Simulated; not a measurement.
# Tc of TiSe2 (P-3m1) from its phonons, part 2 of 2

Each step names its level of theory.

So far, log mean phonon energy ħω_log (meV): step 2 (coupling and resistivity: the database cell, unrelaxed, PBE) 15.5; step 3 (resistivity: PseudoDojo files, PBE PseudoDojo norm-conserving) 10.3.

### 4. Resistivity: finite displacements

Finite displacements in a supercell are the other road to force constants and couplings; here with the base functional.

This step: DFT PBE, scalar-relativistic, plane waves, PAW; PAW set soft_1.

File input.yaml:

```yaml
crystal:
  lattice:
    - [3.5428461965, 0.0, 0.0]
    - [-1.7714230982, 3.0681948079, 0.0]
    - [0.0, 0.0, 6.7456661932]
  atoms:
    - { symbol: Ti, position: [0.0, 0.0, 0.0] }
    - { symbol: Se, position: [0.3333333333, 0.6666666667, 0.2291828594] }
    - { symbol: Se, position: [0.6666666667, 0.3333333333, 0.7708171406] }
kpoints:
  mp_grid: { grid: [9, 9, 4] }
hamiltonian:
  xc: pbe
  pseudopotentials: { kind: paw, paw: { folder: soft_1 } }
scf:
  occupations: { method: methfessel_paxton, width: 0.2 }
output:
  eigenvalues: true
phonons:
  method: fd
  supercell: [3, 3, 2]
  temperatures: { t_max: 1000, t_step: 50 }
  qpath:
    path:
      - [[0.0, 0.0, 0.0], [0.5, 0.0, 0.0], [0.33333333, 0.33333333, 0.0], [0.0, 0.0, 0.0], [0.0, 0.0, 0.5], [0.5, 0.0, 0.5], [0.33333333, 0.33333333, 0.5], [0.0, 0.0, 0.5]]
      - [[0.5, 0.0, 0.5], [0.5, 0.0, 0.0]]
    npoints: 6
  electrical_resistivity:
    mesh: [18, 18, 8]
    temperatures: [20.0, 50.0, 80.0, 100.0, 150.0, 200.0, 273.0, 300.0, 400.0, 500.0, 600.0, 800.0]
  superconductivity: { mesh: [18, 18, 8], eliashberg_equations: false }
```

Started as:

```
$ dft run input.yaml --threads 16 --pin off --max-ram 92160MiB --backend cuda --events-out ev --progress --plain --runs-dir out --max-vram 78GiB
```

Numbers of over 12 decimals in the logs are rounded to 6 here.

Output:

```text
[...]
Crystal: 54 atoms, lattice volume = 1319.874 Å³
Basis set: ecut = 420 eV, 25803 PW (Γ), exchange–correlation on 144×144×192 points (8 copies of the dense FFT grid, shifted against one another)
Bands: 486, of which v1, the nominal top of the filled ones, is band 396 counted from 1 (395 counted from 0)
Symmetry: 216 space group operations
k-points: 6 of 18
[...]
SCF iter   1: F=—  HF=-241942.038310 eV  |F-HF|=—  |Δ(HF+E_count)|=         —  Δρ=5.89e-8  dr2=3.71e-11  ethr=1.00e-12  ⟨swp⟩=3.0  Hψ=7306  notcnv=0
[...]
SCF iter   2: F=-241942.038310 eV  HF=-241942.038310 eV  |F-HF|=0.00e0  |Δ(HF+E_count)|=  2.91e-11  S|Δr|=    0.00e0  Δρ=5.86e-8  dr2=4.71e-11  ethr=1.00e-12  ⟨swp⟩=4.0  Hψ=9833  notcnv=0
SCF 1 converged in 2 iterations: F = -241942.038310 eV  dr2 = 4.71e-11
[...]
Crystal: 3 atoms, lattice volume = 73.326 Å³
Basis set: ecut = 420 eV, 1445 PW (Γ), exchange–correlation on 48×48×96 points (8 copies of the dense FFT grid, shifted against one another)
Bands: 27, of which v1, the nominal top of the filled ones, is band 22 counted from 1 (21 counted from 0)
Symmetry: 12 space group operations
k-points: 43 of 324
[...]
SCF iter   2: F=-13441.224351 eV  HF=-13441.224351 eV  |F-HF|=2.04e-9  |Δ(HF+E_count)|=   2.66e-6  S|Δr|=    0.00e0  Δρ=1.32e-6  dr2=2.63e-9  ethr=1.52e-12  ⟨swp⟩=6.1  Hψ=4520  notcnv=0
SCF 2 converged in 2 iterations: F = -13441.224351 eV  dr2 = 2.63e-9
[...]
SCF 3 converged in 9 iterations: F = -241942.038289 eV  dr2 = 1.92e-12
[...]
SCF 4 converged in 8 iterations: F = -241942.038290 eV  dr2 = 4.00e-12
[...]
SCF 5 converged in 6 iterations: F = -241942.038290 eV  dr2 = 6.89e-13
[...]
SCF 6 converged in 12 iterations: F = -13441.224351 eV  dr2 = 8.81e-12
[...]
SCF converged after 2 iterations
[...]
vibrations of 18 cells: unjudged by the run; compare a larger repeat
[...]
--- Superconductivity: potentials and phonons of a 3×3×2 supercell ---
[...]
mesh         λ    ħω_log (meV)  μ* declared at (meV)
        18×18×8    0.7796           9.801               11.662
          9×9×4    0.6573          10.073               12.126
  λ by the species' shares of the modes' patterns: Ti 0.4860, Se 0.2936
[...]
0.08      5.761         6.044             -             -             -             -              -
      0.10      5.051         5.276             -             -             -             -              -
      0.12      4.371         4.549             -             -             -             -              -
      0.13      4.044         4.201             -             -             -             -              -
      0.14      3.726         3.865             -             -             -             -              -
      0.16      3.122         3.229             -             -             -             -              -
      0.20      2.052         2.113             -             -             -             -              -
[...]
vibrations of 18 cells: unjudged by the run; compare a larger repeat
[...]
```

It took 34 s on 1 × NVIDIA GB200 with 16 threads of Arm Neoverse V2, shared host; peak memory 4 GiB; 4.5 min of CPU time.

This step gave:

```
volume per atom                                   : 24.44 Å³/atom
zero point energy                                 : 0.08477 eV/cell
highest frequency, solved or plainly interpolated : 316.5 cm⁻¹
Debye temperature (second moment)                 : 308 K
resistivity at 300 K                              : 1095 μΩ cm, mean of the axes
coupling constant λ                               : 0.7796
density of states at the Fermi level              : 0.4593 states/eV a spin and cell
log mean phonon energy ħω_log                     : 9.801 meV
transport coupling constant λ_tr                  : 1.51, 1.51, 0.5562 (xx, yy, zz)
Drude plasma energy                               : 2.469, 2.469, 0.5036 eV (xx, yy, zz)
resistivity times mean free path                  : 39.82, 39.82, 213.9 × 10⁻¹⁶ Ω m² (xx, yy, zz)
second-moment phonon energy ħω₂                   : 11.66 meV
```

Transition temperatures:

| μ* | McMillan Tc (K) | Allen–Dynes Tc (K) |
| --- | --- | --- |
| 0.08 | 5.76 | 6.04 |
| 0.1 | 5.05 | 5.28 |
| 0.12 | 4.37 | 4.55 |
| 0.13 | 4.04 | 4.2 |
| 0.14 | 3.73 | 3.87 |
| 0.16 | 3.12 | 3.23 |
| 0.2 | 2.05 | 2.11 |

The Eliashberg function α²F has structure finer than the step of the table below, so its rows give means over 2 meV, whole bins alone (the curve runs from 0.153 to 39.1 meV). Peaks (meV: height): α²F 8.7: 1.35, 17.3: 0.281; α²F tr 8.7: 2.21, 20.4: 0.402.

The Eliashberg function α²F by phonon energy; means over each step:

| phonon energy (meV) | α²F | α²F tr |
| --- | --- | --- |
| 2 | 0.00597 | 0.00617 |
| 4 | 0.0117 | 0.0157 |
| 6 | 0.00995 | 0.0137 |
| 8 | 0.627 | 1.04 |
| 10 | 0.676 | 1.07 |
| 12 | 0.104 | 0.127 |
| 14 | 0.0860 | 0.0918 |
| 16 | 0.0612 | 0.0678 |
| 18 | 0.168 | 0.170 |
| 20 | 0.168 | 0.303 |
| 22 | 0.0253 | 0.0255 |
| 24 | 0.0667 | 0.0978 |
| 26 | 0.0236 | 0.0327 |
| 28 | 0.0116 | 0.0102 |
| 30 | 3.3e-4 | 4.9e-4 |
| 32 | 7.0e-4 | 7.2e-4 |
| 34 | 0.00565 | 0.00624 |
| 36 | 0.0164 | 0.0174 |
| 38 | 0.0366 | 0.0479 |

The Eliashberg function α²F has structure finer than the step of the table below, so its rows give means over 2 meV, whole bins alone (the curve runs from 0.153 to 39.1 meV). Peaks (meV: height): α²F 8.7: 1.35, 17.3: 0.281; Ti 8.7: 1.00; Se 8.7: 0.351, 10.0: 0.322, 12.4: 0.165, 16.7: 0.0957, 17.3: 0.183, 20.4: 0.213, 24.1: 0.094.

The Eliashberg function α²F by phonon energy; means over each step:

| phonon energy (meV) | α²F | Ti | Se |
| --- | --- | --- | --- |
| 2 | 0.00597 | 0.00143 | 0.00453 |
| 4 | 0.0117 | 0.00310 | 0.00858 |
| 6 | 0.00995 | 0.00297 | 0.00699 |
| 8 | 0.627 | 0.458 | 0.169 |
| 10 | 0.676 | 0.469 | 0.207 |
| 12 | 0.104 | 0.0337 | 0.0703 |
| 14 | 0.0860 | 0.0247 | 0.0613 |
| 16 | 0.0612 | 0.0167 | 0.0445 |
| 18 | 0.168 | 0.0817 | 0.0863 |
| 20 | 0.168 | 0.0706 | 0.0975 |
| 22 | 0.0253 | 0.00365 | 0.0217 |
| 24 | 0.0667 | 0.0160 | 0.0508 |
| 26 | 0.0236 | 0.0119 | 0.0117 |
| 28 | 0.0116 | 0.00747 | 0.00409 |
| 30 | 3.3e-4 | 2.4e-4 | 1.1e-4 |
| 32 | 7.0e-4 | 5.5e-4 | 1.6e-4 |
| 34 | 0.00565 | 0.00461 | 0.00108 |
| 36 | 0.0164 | 0.0141 | 0.00235 |
| 38 | 0.0366 | 0.0329 | 0.00361 |

### 5. Summary of results

```json
{"meshes": "supercell 3×3×2, k 9×9×4, scattering 18×18×8", "coupling constant λ": "0.780", "log mean phonon energy ħω_log": "9.80 meV", "Allen–Dynes Tc at μ* = 0.1": "5.28 K", "Allen–Dynes Tc at μ* = 0.13": "4.2 K"}
```

In words: In the last run (PBE, finite displacements, supercell 3×3×2, k 9×9×4, scattering 18×18×8), with λ = 0.78 and ħω_log = 9.80 meV, Tc at μ* = 0.13 is 4.0 K by McMillan's formula and 4.2 K by Allen and Dynes's. Raising μ* from 0.10 to 0.16 lowers the Allen–Dynes value from 5.3 to 3.2 K. By the run's own test λ is not converged in the fine mesh: it moves by 16 % between the two finest. The run's transport test calls it not converged in the mesh; ρ(300 K) moves by 44 % in the component that moves most. In 3 of the runs shown, the last among them, the self-energy step met imaginary modes and the program fell back to plain Fourier phonons, a sign of a lattice near an instability that the q mesh may not hold. Over the runs, λ takes the values 0.403, 0.719 and 0.780, in the order shown. The crystal may be a metal at this level alone.  μ* is a typed number, phonons are harmonic, and spin fluctuations are left out; at μ* = 0.13 McMillan's formula turns 1 % in λ into about 2.5 % in Tc.

[Logs are printed without paths, hosts, clocks, repeated set-up lines and the standing remarks that a program may print on its own settings, such as how far it seeks lower states.]

[Hosts, paths, dates, database ids (printed as entryN), source tags and the programs' standing remarks are cut or masked in the printed files.]
